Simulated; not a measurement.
# V_Li in LiF (Fm-3m), charge −1, part 2 of 2

Aim: the structure, spin and electronic states of V_Li in LiF (Fm-3m) with charge −1. The model is a cell of 96 host atoms with 1 Li taken out.

Plane-wave PAW DFT, PBEsol; relaxation and single points of a defect supercell at fixed charge in a uniform background.

So far: The starting structure; Relaxation, PBEsol.

## (3) Single point on the relaxed structure

Level of this step: plane-wave PAW DFT, PBEsol; single point of a charged defect supercell on the structure relaxed with PBEsol; PAW set soft_1.

Defect states can disperse in a cell of this size, so the energy is taken again at a 2×2×2 shifted mesh, on the relaxed structure. This run also reports how far each state near the gap is spread.

The sampling is now a 2×2×2 shifted mesh.

qm1.point/input.yaml

```yaml
crystal:
  checkpoint: "../qm1.relax.run"
  host: checkpoint
total_charge: -1
basis:
  ecutwfc: 420
  xc_grid: 2
hamiltonian:
  xc: pbesol
  pseudopotentials: { kind: paw, paw: { folder: soft_1 }, xc_functional: pbe }
kpoints:
  mp_grid: { grid: [2, 2, 2], shift: [0.5, 0.5, 0.5] }
scf:
  occupations: { method: fermi_dirac, width: 0.01 }
  max_iter: 100
output:
  forces: true
  eigenvalues: true
  charged_corrections:
    epsilon: 2.09
    static_epsilon: 9.46
    defect_position: [0.666667, 0.5, 0.5]
  eigenstates: { localisation: true }
  populations: true
  band_densities: [{ bands: [v1, v1] }, { bands: [c1, c1] }]
  write_density: true
  write_potential: true
  volumetric_format: npy
checkpoint:
  read: "../qm1.relax.run"
  write: "../qm1.point.run"
  compress: false
  write_wavefunctions: false
  write_every: 100000
```

Launch:

```console
> dft run input.yaml --threads 4 --pin off --max-ram 7536MiB --backend cpu --events-out ev --progress --plain --runs-dir out
```

Numbers of over 12 decimals in the logs are rounded to 6 here.

The program printed:

```text
[...]
crystal.checkpoint: the structure is that of <dir>, a `relax` run, at its step 4: its result, under pbesol at a charge of -1 e; 95 atoms read, 0 with a starting moment; crystal.structure_sha256 for this input is
[...]
Crystal: 95 atoms, lattice volume = 771.801 Å³
Basis set: ecut = 420 eV, 15053 PW (Γ), exchange–correlation on 120×160×160 points (8 copies of the dense FFT grid, shifted against one another)
Bands: 334, of which v1, the nominal top of the filled ones, is band 239 counted from 1 (238 counted from 0)
Symmetry: 1 space group operations
[...]
k-points: 4 of 8 (time reversal used)
[...]
SCF iter   4: F=-48104.175748 eV  HF=-48104.175747 eV  |F-HF|=8.00e-9  |Δ(HF+E_count)|=   2.26e-7  Δρ=1.42e-6  dr2=7.98e-9  ethr=2.09e-11  ⟨swp⟩=24.5  Hψ=10178  notcnv=0
SCF 1 converged in 4 iterations: F = -48104.175748 eV  dr2 = 7.98e-9
[...]
SCF converged after 4 iterations
Free energy (F): -48104.175748 eV
[...]
Internal energy: -48104.175748 eV  (E = F + TS)
E sigma→0 (E₀):  -48104.175748 eV
Fermi energy:    5.562849 eV
[...]
--- Forces (eV/Å), atoms counted from 1 ---
  atom   1  Li    -0.00092830     0.00278870    -0.00057287
  atom   2  F      0.00386123    -0.00024966    -0.00092604
  [... 43 atoms left out ...]
  atom  46  F      0.00014547    -0.00218865    -0.00632551
  [... 5 atoms left out ...]
  atom  52  F     -0.00041141    -0.00874849    -0.00371237
  [... 1 atom left out ...]
  atom  54  F      0.00901949    -0.00184503    -0.00599553
  [... 21 atoms left out ...]
  atom  76  F     -0.00805156     0.00159179     0.00218077
  atom  77  Li    -0.01199715     0.00073959    -0.01323172
  atom  78  F     -0.00212106     0.00834802    -0.00015617
  atom  79  Li     0.00052410     0.01218917    -0.00915787
  [... 4 atoms left out ...]
  atom  84  F     -0.00321126    -0.00063497     0.00416112
  [... 5 atoms left out ...]
  atom  90  Li     0.00054309    -0.01112242     0.00933600
  [... 1 atom left out ...]
  atom  92  Li     0.00901076     0.00063729     0.01190994
  [... 3 atoms left out ...]
  max |Σ_I F_I| component: 5.75e-6 eV/Å
--- Charged-cell corrections in eV (Makov–Payne, q = -1.000 e, ε = 2.090 of the electrons, 9.460 with the ions) ---
[...]
E_corr1          = +1.069962  (monopole, q²α_M/2εL)
  F Makov-Payne    = n/a  (the rows are of the electrons' constant alone; dft place-levels tells what screens the charge)
[...]
--- Band table (eV) ---
[...]
[... further k-points left out ...]
--- Löwdin populations: 95 sites ---
  site symbol       q [e]
     0     Li      2.2232
     1      F      7.7210
  [... 43 atoms left out ...]
    45      F      7.7309
  [... 5 atoms left out ...]
    51      F      7.7309
  [... 1 atom left out ...]
    53      F      7.7310
  [... 21 atoms left out ...]
    75      F      7.7310
    76     Li      2.2200
    77      F      7.7309
    78     Li      2.2201
  [... 4 atoms left out ...]
    83      F      7.7309
  [... 5 atoms left out ...]
    89     Li      2.2201
  [... 1 atom left out ...]
    91     Li      2.2201
  [... 3 atoms left out ...]
  spilling = 0.005966 (of n_electrons = 478.000000)
--- Band densities, each state counted as filled ---
  window                                       electrons  max residual (eV)  cut levels
  bands: [v1, v1]                               2.000000             3.3e-9           0
  bands: [c1, c1]                               2.000000             2.5e-5           0
```

The job ended after 1.7 min (4 threads of Arm Neoverse V2, shared host; peak memory 4.6 GiB).

Under PBEsol at a 2×2×2 shifted mesh the largest force component on this structure is 0.02 eV/Å.

From eigenstates.tsv, first k-point; energies on the run's zero. The participation number counts the atoms that a state is spread over, of 95; bands count from 0.

| spin | band | energy (eV) | occupation | participation | largest share on | share |
| --- | --- | --- | --- | --- | --- | --- |
| both | 233 | 0.853 | 2.00 | 35.8 | F20 | 0.06 |
| both | 234 | 0.898 | 2.00 | 15.8 | F46 | 0.11 |
| both | 235 | 0.958 | 2.00 | 13.6 | F76 | 0.17 |
| both | 236 | 0.991 | 2.00 | 19.8 | F84 | 0.12 |
| both | 237 | 0.991 | 2.00 | 15.8 | F54 | 0.14 |
| both | 238 | 1.008 | 2.00 | 11.3 | F52 | 0.15 |
| both | 239 | 10.099 | 0.00 | 94.5 | F8 | 0.01 |
| both | 240 | 11.049 | 0.00 | 94.0 | Li43 | 0.01 |
| both | 241 | 11.286 | 0.00 | 82.1 | F2 | 0.02 |
| both | 242 | 11.290 | 0.00 | 79.5 | Li5 | 0.02 |
| both | 243 | 11.429 | 0.00 | 79.9 | F95 | 0.02 |

Under PBEsol at the first k-point of a 2×2×2 shifted mesh, the highest filled state is spread over 11 of 95 atoms, and the lowest empty one, 9.09 eV above it, is spread over 94 of 95 atoms.

Valence electrons by atom (Löwdin), nearest atoms first, with the excess over far atoms of the same element, which can also hold differences between inequivalent host sites (the log counts sites from 0):

| atom | distance from the centre (Å) | electrons | excess |
| --- | --- | --- | --- |
| F78 | 2.11 | 7.731 | 0.009 |
| F52 | 2.11 | 7.731 | 0.009 |
| F84 | 2.12 | 7.731 | 0.009 |
| F46 | 2.12 | 7.731 | 0.009 |
| F54 | 2.12 | 7.731 | 0.010 |
| F76 | 2.12 | 7.731 | 0.010 |
| Li90 | 2.73 | 2.220 | -0.003 |
| Li79 | 2.73 | 2.220 | -0.003 |

Smooth density of the highest filled band in the bc plane at fractional x = 0.667, through the centre, with atoms of Li within 0.45 Å of it.

Ten steps, logarithmic in the rise over the least value, from '_' (-0.05 × 1e-3 Å⁻³) to '@' (3.01 × 1e-3 Å⁻³), each cell a mean:
```
----------::::::::::::------------::::::::::::::::::::::----::::
--------::::::::::::::--======--::::::::------::::::::::--------
------..::------::------======--::::::::::----::::::::::::------
::::::::::----------======--==------==--::::::::::::::::::::::::
::::::--==--::::----======------::--====--::::::::::::::::::::::
::::::------::..--::--------::::__::------::::::::::::::::::::::
::::::::----------::==******++--::--::--------::::::::::::::::::
::::::--==++==----++**##@@@@%%##++==----++++==--::::::::------::
----------====--==##%%%%%%@@@@%%##****----++==--------::::----::
--========------==##@@@@@@##%%##**##%%##++--------====--::::::::
::--========--::--**%%@@@@##++++==++####**==--::::======::::::::
------::----::..::--**####**==::::--++####**--::....----::::----
::--::::::----::--::==**####++----==**##%%%%**--::::------------
::::::::--====--::::--++##%%##**++****%%@@@@%%++::::--========--
::::--::----====----==--++**##**##%%@@%%%%@@%%**----==--======--
::::----::------::==++++--==++++##%%@@@@%%####++--==++==------::
::::----::::::::::--======--::--==**%%%%##**==------====--::::::
::::::::::::::::::::::----::::--::--==++++==--------::--::::::::
::::::::::::::::::::::--====--::__--::----==----::..------::::::
::::::::::::::::::::::----====----------==++==--------------::::
--::::::::::::::::::::::----------======--====----==--::::::::--
--------::::::::::::----::--::::::--====--::::::::----::..::----
--::----::::::::::::------::::------====--::::::::::::::--------
::::------::::::::::::::::::::::--::------::::::::::::----------
```
Columns run along b (11.3 Å), rows up along c (11.3 Å). Atoms in or near the plane, at fractional coordinates: Li at (0.00, 0.00), Li at (0.00, 0.25), Li at (0.00, 0.50), Li at (0.00, 0.75), Li at (0.25, 0.00), Li at (0.25, 0.25), Li at (0.26, 0.50), Li at (0.26, 0.74), Li at (0.50, 0.00), Li at (0.50, 0.26), Li at (0.50, 0.74), Li at (0.75, 0.00), Li at (0.74, 0.26), Li at (0.74, 0.50) and more.

Smooth density of the lowest empty band in the bc plane at fractional x = 0.667, through the centre, with atoms of Li within 0.45 Å of it.

Ten steps, logarithmic in the rise over the least value, from '0' (0.87 × 1e-3 Å⁻³) to '9' (5.82 × 1e-3 Å⁻³), each cell a mean:
```
86688876976888768668887686788876
77788888767888877678888877888888
88888888887888888888888888888888
88889988887788888888888888888888
68888887777777667888876678888876
96788876856776378678774996888868
97678875981666468657776686788876
76777776422566653257777766788888
88888777666677776666777777888888
88888877666677777766667788888877
67888874456677888776652568888755
96788876964677888877653986888758
86688886770567788887763675788876
76788888755666778877766556788887
88888888877766677777766677788888
88888877777776556666665567778877
67888865567776254466640657777756
96888868956777589556654985888759
86788886866788766557776666888876
77888888777888888788777888898888
88888888888888888888877888898888
88888888888888788888887788888888
68888876678887556788875667888866
96788869967887589678875996888869
```
Columns run along b (11.3 Å), rows up along c (11.3 Å). Atoms in or near the plane, at fractional coordinates: Li at (0.00, 0.00), Li at (0.00, 0.25), Li at (0.00, 0.50), Li at (0.00, 0.75), Li at (0.25, 0.00), Li at (0.25, 0.25), Li at (0.26, 0.50), Li at (0.26, 0.74), Li at (0.50, 0.00), Li at (0.50, 0.26), Li at (0.50, 0.74), Li at (0.75, 0.00), Li at (0.74, 0.26), Li at (0.74, 0.50) and more.

Electrostatic potential energy in the bc plane at fractional x = 0.667, through the centre, with atoms of Li within 0.45 Å of it. With pseudopotentials it is smooth inside the atoms' cores, unlike the true potential.

Values in eV, 13 rows by 16 columns, each cell a mean:
```
-14   2   7  -1 -14   2   7  -1 -14   2   7  -1 -13   2   7  -1
  6   7   7   7   6   7   7   7   7   7   7   7   6   7   7   7
 -5   7   6  -6  -4   7   5  -8  -2   7   5 -11  -5   7   5 -10
-20   1   7  -6 -23  -1   7  -9 -22   2   7  -7 -20   2   7  -6
  5   6   7   7   4   5   9   8   4   5   7   7   5   6   7   7
  1   7   6  -3  -1   8  10  10  10   9   5  -5   2   8   5  -4
-22   2   7  -8 -24   0   9  10  10  10   6 -16 -19   4   6 -12
  1   4   8   7   1   4   8   9  10  10   9   6   1   5   8   6
  5   7   6   1   5   7   6  -1   4   8   5  -2   4   7   6   1
-19   4   6 -16 -20   4   6 -15 -21   4   5 -19 -18   5   5 -16
 -6   3   7   4  -6   3   7   5  -3   4   7   4  -2   5   8   4
  6   7   7   5   6   7   7   5   7   7   7   5   7   8   7   5
-13   5   5 -15 -12   6   5 -15 -13   6   5 -16 -13   6   5 -15
```
Columns run along b (11.3 Å; values clipped at the 3rd and 97th percentile), rows up along c (11.3 Å). Atoms in or near the plane, at fractional coordinates: Li at (0.00, 0.00), Li at (0.00, 0.25), Li at (0.00, 0.50), Li at (0.00, 0.75), Li at (0.25, 0.00), Li at (0.25, 0.25), Li at (0.26, 0.50), Li at (0.26, 0.74), Li at (0.50, 0.00), Li at (0.50, 0.26), Li at (0.50, 0.74), Li at (0.75, 0.00), Li at (0.74, 0.26), Li at (0.74, 0.50) and more.

From the caveats of place-levels on the PBEsol run of this state at a 2×2×2 shifted mesh, each cut to its opening words:

- charge −1: it parts from the run at its places by a charge that spreads by about 2.5 Å along one vector (1.2 Å or more is wide), by its potential at epsilon 2.09, taken [...]

## (4) Summary of results

```json
{"charge": "−1", "total moment": "none, the run has no spin polarisation", "energy gained in the first finished relaxation of this state as set up": "1.25 eV, from the randomly displaced start", "largest displacement from the ideal sites": "0.12 Å", "atoms nearest to the centre": "F 2.11, F 2.11, F 2.12, F 2.12, F 2.12, F 2.12 Å", "highest filled state at the first k-point": "spread over 11 of 95 atoms", "lowest empty state at the first k-point": "9.09 eV above it, spread over 94 of 95 atoms"}
```

At charge −1 the cell relaxes by 1.25 eV from its start (a figure that depends in part on that start) in its first finished relaxation; after the last one (PBEsol) atoms stand up to 0.12 Å from the ideal sites; at the first k-point the highest filled state is spread over 11 of 95 atoms and the lowest empty one lies 9.09 eV above it. place-levels (PBEsol) holds charge −1 at 0 μB, and puts (0/−1) at 0.29 eV above the valence top, with a gap of 9.06 eV. The energy fell by 1.246 eV from the randomly displaced start; against the sites as typed, F76 ends farthest off, by 0.12 Å. Against a neutral run at the same places, place-levels reads the difference in charge as wide (2.52 Å where it is widest against the cell, wide from 1.20 Å); the carrier so read can be that of either run. Limits: the images are only 8.5 Å apart; PBEsol makes the gap too small and tends to spread out bound carriers.

[Logs are printed without paths, hosts, clocks, repeated set-up lines and the standing remarks that a program may print on its own settings, such as how far it seeks lower states.]

[Hosts, paths, dates, database ids (printed as entryN), source tags and the programs' standing remarks are cut or masked in the printed files.]

[A defect's name tells the site on which it was built; relaxed atoms can leave that site.]

[For some hosts the program warned that the k-mesh of the response run may be too coarse for force constants and the static dielectric constant; such warnings are not shown here.]
